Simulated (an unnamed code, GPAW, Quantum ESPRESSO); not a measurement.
# GaP: valence-band photoemission, part 9 of 9

What would valence photoemission of GaP look like, and what sets its shape?

unnamed code, Quantum ESPRESSO 7.5 and GPAW 26.7.0; DFT, PBEsol, plane-wave PAW, default files, scalar-relativistic (the session's first sound run).

So far, gap on the path (eV): step 2 (the base run, PBEsol) 1.47; step 4 (with LDA) 1.44; step 8 (Quantum ESPRESSO: bands) 1.47; step 9 (GPAW, plane waves, PBEsol, GPAW) 1.49; step 10 (GPAW with atomic orbitals, PBEsol, GPAW) 1.56.

**11. Other settings**

This step: DFT, PBEsol, plane-wave PAW, default files, scalar-relativistic; changed: scf.mixing.preconditioner = "local_kerker", scf.occupations.method = "tetrahedron", hamiltonian.pseudopotentials = {"kind": "nc", "accuracy": "standard"} (unnamed code).

Some settings are changed to see whether the read-outs move.

Contents of input.yaml:

```yaml
crystal:
  lattice:
    - [0.0, 2.72525, 2.72525]
    - [2.72525, 0.0, 2.72525]
    - [2.72525, 2.72525, 0.0]
  atoms:
    - { symbol: Ga, position: [0.0, 0.0, 0.0] }
    - { symbol: P, position: [0.75, 0.75, 0.75] }
kpoints:
  mp_grid: { grid: [10, 10, 10] }
scf:
  occupations: { method: tetrahedron }
  n_extra_bands: 8
  mixing: { preconditioner: local_kerker }
hamiltonian:
  xc: pbesol
  pseudopotentials: { kind: nc, accuracy: standard }
output:
  forces: true
  stress: true
  dos:
    projected: true
    de: 0.05
    e_range: [-36, 12]
    nscf_kmesh: { grid: [16, 16, 16] }
```

Run with:

```console
$ dft run input.yaml --threads 2 --pin off --max-ram 6144MiB --backend cpu --events-out ev --progress --plain --runs-dir out
```

Numbers of over 12 decimals in the logs are rounded to 6 here.

The program printed:

```text
Warning: output.forces, output.stress, relax.cell or npt_langevin: where a Kohn–Sham band that disperses or a degenerate level is filled in part under the method tetrahedron, the forces or the stress that this run publishes need not agree with its energy (scf.occupations.method in the input reference, under Limitations); prefer a smearing scheme for the forces or the stress
[...]
Crystal: 2 atoms, lattice volume = 40.481 Å³
Basis set: ecut = 1088.45545 eV, 3287 PW (Γ), exchange–correlation on 90×90×90 points (8 copies of the dense FFT grid, shifted against one another)
Bands: 17, of which v1, the nominal top of the filled ones, is band 9 counted from 1 (8 counted from 0)
Symmetry: 24 space group operations
[...]
k-points: 47 of 1000 (time reversal used)
[...]
SCF iter   1: F=—  HF=-2266.928286 eV  |F-HF|=—  |Δ(HF+E_count)|=         —  Δρ=3.74e-2  dr2=5.85e-1  ethr=3.10e-3  ⟨swp⟩=6.0  Hψ=4998  notcnv=0
[...]
SCF iter   7: F=-2266.770024 eV  HF=-2266.770024 eV  |F-HF|=2.66e-9  |Δ(HF+E_count)|=   2.80e-7  Δρ=6.28e-6  dr2=5.45e-9  ethr=5.56e-10  ⟨swp⟩=8.6  Hψ=4002  notcnv=0
SCF 1 converged in 7 iterations: F = -2266.770024 eV  dr2 = 5.45e-9
[...]
SCF converged after 7 iterations
Stability not checked: this state was not tested for a lower state beside it, because cold or Methfessel-Paxton smearing, or corrected tetrahedra, fill the levels in a way that the test cannot read (fill_not_monotonic; see scf.lower_state_search)
Free energy (F): -2266.770024 eV
[...]
Internal energy: -2266.770024 eV  (E = F + TS)
E sigma→0 (E₀):  -2266.770024 eV
Fermi energy:    7.519754 eV
[...]
--- Stress (GPa, compression-positive) ---
       -0.487290       0.000000      -0.000000
       -0.000000      -0.487290       0.000000
        0.000000       0.000000      -0.487290
  P = ⅓ Tr σ = -0.4873 GPa (-4.873 kbar)
--- Band table (eV; the first three rows and the last of 47) ---
  k-point 0: bands = [... 5 lower, -5.0008, 7.5198, 7.5198, 7.5198, 9.2559, 11.3462, 11.3462, 11.3462, ... 4 higher]
  k-point 1: bands = [... 5 lower, -4.8701, 6.3136, 7.3631, 7.3631, 9.8410, 11.5852, 11.5852, 11.6592, ... 4 higher]
  k-point 2: bands = [... 5 lower, -4.4912, 4.4944, 7.0248, 7.0248, 9.7617, 12.0449, 12.0449, 12.9715, ... 4 higher]
  k-point 46: bands = [... 5 lower, -1.9219, 0.9064, 3.9723, 4.1082, 11.5027, 11.7050, 14.2427, 14.2552, ... 4 higher]
```

It took 14 s on 2 threads of Arm Neoverse V2, shared host; peak memory 0.47 GiB; 27 s of CPU time.

This step gave:

| Property | Result |
| --- | --- |
| free energy | -2266.7700 eV |
| Fermi energy | 7.520 eV |
| pressure | -0.4873 GPa |
| gap on the k-mesh | 1.485 eV |
| share of occupied states in no projected shell | 0.0023 of the occupied states in the window |

Simulated valence spectra by photon energy, shown to 13 eV, since a deeper line would dwarf them at some energies; the 100 % can be that line's tail at the edge; this run's widths, added to any smearing of the DOS itself: Gaussian 0.6 eV, Lorentzian 0.2 eV plus 0.08 an eV of depth. Intensity against binding energy, zero at the valence-band maximum; values in % of the maximum within 13 eV:

```
binding energy (eV)  21.2 eV  60 eV  1486.7 eV  5414.7 eV  5950 eV
               -1.0     2.52   2.75       1.99       1.73     1.68
               -0.5     4.38   3.99       2.53       2.25     2.18
                0.0     13.4   9.78       4.64       4.04     3.89
                0.5     36.3   23.9       9.99       8.95     8.60
                1.0     67.9   42.0       17.7       16.8     16.1
                1.5     92.1   55.1       24.3       25.0     24.2
                2.0     99.2   58.2       27.5       31.0     30.2
                2.5     97.6   56.8       28.8       35.1     34.5
                3.0     82.8   49.0       26.9       35.9     35.4
                3.5     67.9   41.4       24.5       34.8     34.6
                4.0     44.9   30.4       19.9       31.2     31.2
                4.5     24.9   22.1       17.0       31.3     31.7
                5.0     22.4   23.1       19.4       39.4     40.2
                5.5     26.9   28.6       25.1       54.8     56.0
                6.0     35.5   37.3       33.6       78.4     80.5
                6.5     34.7   37.3       34.2       81.2     83.4
                7.0     17.3   21.7       20.4       42.6     43.6
                7.5     7.70   13.7       13.3       21.1     21.3
                8.0     5.33   12.9       13.1       17.5     17.4
                8.5     5.65   15.7       16.5       21.8     21.7
                9.0     8.98   23.7       25.8       37.8     37.6
                9.5     16.3   39.2       43.8       70.9     70.7
               10.0     21.4   51.4       58.1       97.2     97.1
               10.5     19.4   52.6       59.5       96.4     96.4
               11.0     13.1   49.3       55.0       80.2     80.1
               11.5        -   48.6       53.0       63.9     63.3
               12.0        -   53.7       56.6       50.5     49.4
               12.5        -   68.8       70.1       41.4     39.3
```

Maxima picked by a test of local sharpness, so broad peaks and shoulders can be missing; peaks within 0.45 eV of a curve's cut are left out. Valence peaks, by row:

| photon energy (eV) | binding energy (eV) | height (% of the maximum within 13 eV) | main shell | its share (%) |
| --- | --- | --- | --- | --- |
| 21.2 | 10.1 | 21.55 | Ga 4p | 60.31 |
| 21.2 | 6.25 | 37.96 | P 3p | 78.1 |
| 21.2 | 2.2 | 100 | P 3p | 68.92 |
| 60 | 14.55 | 513.1 | Ga 3d | 99.13 |
| 60 | 10.3 | 53.2 | P 3s | 58.11 |
| 60 | 6.25 | 39.97 | P 3p | 55.25 |
| 60 | 2.15 | 58.39 | P 3p | 88.09 |
| 1487 | 14.55 | 507.3 | Ga 3d | 99.16 |
| 1487 | 10.3 | 60.25 | P 3s | 53.97 |
| 1487 | 6.3 | 36.43 | Ga 4s | 54.98 |
| 1487 | 2.45 | 28.82 | P 3p | 38.62 |
| 5415 | 14.55 | 154.8 | Ga 3d | 94.22 |
| 5415 | 10.2 | 100 | P 3s | 68.64 |
| 5415 | 6.3 | 86.77 | Ga 4s | 80.59 |
| 5415 | 2.85 | 35.95 | Ga 4s | 38.3 |
| 5950 | 14.55 | 134.3 | Ga 3d | 93.3 |
| 5950 | 10.2 | 100 | P 3s | 68.67 |
| 5950 | 6.3 | 89.2 | Ga 4s | 81.72 |

Spectra as before, but with a recipe of its own (widths, and in some runs the light), which changes peak heights and what is resolved: Gaussian 0.6 eV, Lorentzian 0.2 eV plus 0.08 times the binding energy, linear light, analyser at 0°, Fermi edge at 300 K; some photon energies differ too.

Side by side:

```
              quantity  this run  base run  difference
gap on the k-mesh (eV)    1.4852    1.4813     0.00386
```

The gap on the k-mesh moves by 0.00 eV at most against the base run, so this change doesn't matter for them.

**12. One cell, several programs**

Each program ran the same cell and functional with its own potentials and basis. Levels are from each run's zero of energy. The LCAO run uses a double-zeta polarised basis, which isn't converged: its levels can miss those of plane waves by tenths of an eV or more, filled ones included.

```csv
quantity,unnamed code,QE,GPAW,GPAW LCAO
gap on the path (eV),1.47,1.47,1.49,1.56
```

**13. Other settings**

This step: DFT, PBEsol, plane-wave PAW, default files, scalar-relativistic; changed: kpoints.mp_grid.grid = [5, 5, 5] (unnamed code).

Other settings are tried.

input.yaml, the sections that differ from step 11:

```yaml
kpoints:
  mp_grid: { grid: [5, 5, 5] }
scf:
  occupations: { method: fermi_dirac, width: 0.02 }
  n_extra_bands: 8
hamiltonian:
  xc: pbesol
  pseudopotentials: { kind: paw }
# crystal, output: as in step 11
```

The program printed:

```text
[...]
Crystal: 2 atoms, lattice volume = 40.481 Å³
Basis set: ecut = 420 eV, 749 PW (Γ), exchange–correlation on 54×54×54 points (8 copies of the dense FFT grid, shifted against one another)
Bands: 17, of which v1, the nominal top of the filled ones, is band 9 counted from 1 (8 counted from 0)
Symmetry: 24 space group operations
[...]
k-points: 10 of 125 (time reversal used)
[...]
SCF iter   1: F=—  HF=-4484.011384 eV  |F-HF|=—  |Δ(HF+E_count)|=         —  Δρ=3.39e-3  dr2=8.27e-3  ethr=1.77e-3  ⟨swp⟩=6.5  Hψ=1101  notcnv=0
[...]
SCF iter   6: F=-4484.007932 eV  HF=-4484.007932 eV  |F-HF|=2.68e-9  |Δ(HF+E_count)|=   1.55e-7  Δρ=6.85e-6  dr2=2.66e-8  ethr=5.56e-10  ⟨swp⟩=8.6  Hψ=1048  notcnv=0
SCF 1 converged in 6 iterations: F = -4484.007932 eV  dr2 = 2.66e-8
[...]
SCF converged after 6 iterations
Free energy (F): -4484.007932 eV
[...]
Internal energy: -4484.007932 eV  (E = F + TS)
E sigma→0 (E₀):  -4484.007932 eV
Fermi energy:    7.740952 eV
[...]
--- Stress (GPa, compression-positive) ---
       -0.441532      -0.000000      -0.000000
       -0.000000      -0.441532       0.000000
        0.000000       0.000000      -0.441532
  P = ⅓ Tr σ = -0.4415 GPa (-4.415 kbar)
--- Band table (eV; the first three rows and the last of 10) ---
  k-point 0: bands = [... 5 lower, -5.5105, 7.0136, 7.0136, 7.0136, 8.7525, 10.8187, 10.8187, 10.8187, ... 4 higher]
  k-point 1: bands = [... 5 lower, -5.0004, 3.9832, 6.5160, 6.5160, 9.2480, 11.5190, 11.5190, 12.4593, ... 4 higher]
  k-point 2: bands = [... 5 lower, -3.7658, 0.8972, 5.9601, 5.9601, 8.6706, 11.6920, 11.6920, 14.9927, ... 4 higher]
  k-point 9: bands = [... 5 lower, -2.8034, 0.7431, 3.3158, 4.2851, 10.9696, 11.4509, 12.2722, 15.4148, ... 4 higher]
```

Wall time 3.4 s (2 threads); peak memory 0.3 GiB.

Residual by cycle:

cycle, log10 residual and a bar from the least value:
```
        1       -2.1 ##############################
        2       -2.9 #########################
        3       -4.1 ###################
        4       -4.7 ################
        5       -5.9 #########
        6       -7.6
```

The run finished with changed settings (kpoints.mp_grid.grid = [5, 5, 5]); it serves as a test.

Side by side:

| quantity | this run | sound run | difference |
| --- | --- | --- | --- |
| free energy (eV) | -4484.0 | -4484.1 | 0.0486 |
| energy at zero smearing (eV) | -4484.0 | -4484.1 | 0.0486 |
| Fermi energy (eV) | 7.7410 | 7.7265 | 0.0145 |
| pressure (GPa) | -0.44153 | -0.55361 | 0.112 |
| gap on the k-mesh (eV) | 1.4686 | 1.4813 | -0.0127 |

The two runs differ clearly in the pressure: -0.442 GPa against -0.554 GPa.

**14. Outcome**

```json
{
  "least gap on the mesh and the path": "1.47 eV",
  "strongest listed peak within 13 eV of the zero, at 1486.7 eV": "10.2 eV binding, mostly P 3s",
  "strongest listed peak within 13 eV of the zero, at 21.2 eV": "2.4 eV binding, mostly P 3p",
  "PBEsol (7.5 s on 2 threads)": "gap 1.47 eV, highest Al Kα peak within 13 eV at 10.2 eV (P 3s)",
  "spin–orbit (36 s on 2 threads)": "gap 1.44 eV, highest Al Kα peak within 13 eV at 10.2 eV (P 3s)",
  "LDA (6.8 s on 2 threads)": "gap 1.44 eV, highest Al Kα peak within 13 eV at 10.2 eV (P 3s)",
  "qe": "gap 1.47 eV, highest Al Kα peak within 13 eV at 10.3 eV (P 3s)",
  "other settings (14 s on 2 threads)": "gap 1.49 eV, highest Al Kα peak within 13 eV at 10.3 eV (P 3s)"
}
```

In words: GaP is an insulator or semiconductor at the base level (gap 1.47 eV), and its valence spectrum changes with photon energy as the shells' cross sections do. At 21.2 eV the valence spectrum has its highest listed peaks within 10.8 eV at 2.4 eV (P 3p), 3.6 eV (P 3p), 6.4 eV (P 3p) and 9.9 eV (Ga 4p). At 1486.7 eV the valence spectrum has its highest listed peaks within 13 eV at 2.5 eV (mixed, P 3p leading), 6.4 eV (Ga 4s) and 10.2 eV (P 3s), and the deeper Ga 3d line at 14.5 eV is higher still (without the spin–orbit splitting that a measurement shows). The shell named is the one with most of the intensity, cross sections included, not always the one with most states there. In the main run, from 1486.7 eV towards hard X-rays the Ga 4s share grows by 17 points, as its cross section falls more slowly with photon energy than those of the shells it gains on. With spin-orbit coupling on, the gap on the path moves from 1.47 to 1.44 eV. With LDA, the gap on the path moves from 1.47 to 1.44 eV. The plane-wave programs agree on the gap on the path to 0.02 eV. At 21.2 eV the area is led by P 3p (67 %), at 5950 eV by Ga 3d (53 %), a shell that the model's window at 21.2 eV leaves out. These are Kohn–Sham levels; self-energy shifts and satellites are missing. Semilocal functionals underbind filled localised shells, so the Ga 3d peak should lie deeper in a measurement, and spin–orbit coupling splits d and f lines of heavy atoms. Each run has its own recipe for the spectra (widths, photon energies, in some runs the light), so peak heights and places can differ between runs for that reason too. Semilocal Kohn–Sham gaps are too small as a rule.

[Logs are printed without paths, hosts, clocks, repeated set-up lines and the standing remarks that a program may print on its own settings, such as how far it seeks lower states.]

[Hosts, paths, dates, database ids (printed as entryN), source tags and the programs' standing remarks are cut or masked in the printed files.]

[Maps of the electrostatic potential energy from the unnamed code leave out the sawtooth potential of an applied field or a dipole correction, so their vacuum need not be flat; work functions include it.]

[Peak lists hold at most the 14 tallest peaks of each spectrum; further lines can be left out.]
